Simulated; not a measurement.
Planning a run of the program on ZrO2 (P2_1/c). The input:

```yaml
crystal:
  lattice:
    - [5.200187, 0.0, 0.0]
    - [0.0, 5.2023, 0.0]
    - [-0.8562394221, 0.0, 5.2551587544]
  atoms:
    - { symbol: Zr, position: [0.2757235469, 0.0421272096, 0.2095053843] }
    - { symbol: Zr, position: [0.7242764531, 0.5421272096, 0.2904946157] }
    - { symbol: Zr, position: [0.7242764531, 0.9578727904, 0.7904946157] }
    - { symbol: Zr, position: [0.2757235469, 0.4578727904, 0.7095053843] }
    - { symbol: O, position: [0.4505398955, 0.756868163, 0.4777901501] }
    - { symbol: O, position: [0.5494601045, 0.256868163, 0.0222098499] }
    - { symbol: O, position: [0.5494601045, 0.243131837, 0.5222098499] }
    - { symbol: O, position: [0.4505398955, 0.743131837, 0.9777901501] }
    - { symbol: O, position: [0.0679345618, 0.3313076077, 0.3453143798] }
    - { symbol: O, position: [0.9320654382, 0.8313076077, 0.1546856202] }
    - { symbol: O, position: [0.9320654382, 0.6686923923, 0.6546856202] }
    - { symbol: O, position: [0.0679345618, 0.1686923923, 0.8453143798] }
kpoints:
  mp_grid: { grid: [2, 2, 2] }
hamiltonian:
  xc: pbe
  pseudopotentials: { kind: paw, paw: { folder: soft_1 } }
scf:
  occupations: { method: fixed }
gw:
  n_empty_bands: 529
  ecut_chi: 140
  qp_bands: [v4, c4]
  qp_kpoints: band_edges
  screening: { model: contour_deformation }
```

```sh
dft run input.yaml --threads 4 --pin off --max-ram 138240MiB --backend cuda --events-out ev --progress --plain --runs-dir out --devices 1 --max-vram 26GiB
```

Question: How long will it take on 1 × NVIDIA H100 80GB HBM3 (shared by 3 runs) with 4 threads of AMD EPYC 7R13 (Zen 3), shared host, and how much memory?

It took 17 s; on shared hardware allow 8.7 s to 35 s. Peak host memory was 1.6 GiB. The sizes that set the cost: 2809 plane waves a state, 8 irreducible k points, 577 bands summed, 525 plane waves in the screening and 9 SCF cycles.

The screening grows as filled bands × empty bands × pairs of k points, times the square of the screening basis for the matrix.

[Paths, hosts, dates, memory and timing lines, banners, echoed tables and standing remarks are left out of the program output.]

[Logs are printed without paths, hosts, clocks, repeated set-up lines and the standing remarks that a program may print on its own settings, such as how far it seeks lower states.]

[Runs of the session that timed out or met a known fault of the program may be left out.]

[Cells called generated may have been cut or substituted from an entry of the Crystallography Open Database or the Materials Project.]

[Hosts, paths, dates, database ids (printed as entryN), source tags and the programs' standing remarks are cut or masked in the printed files.]
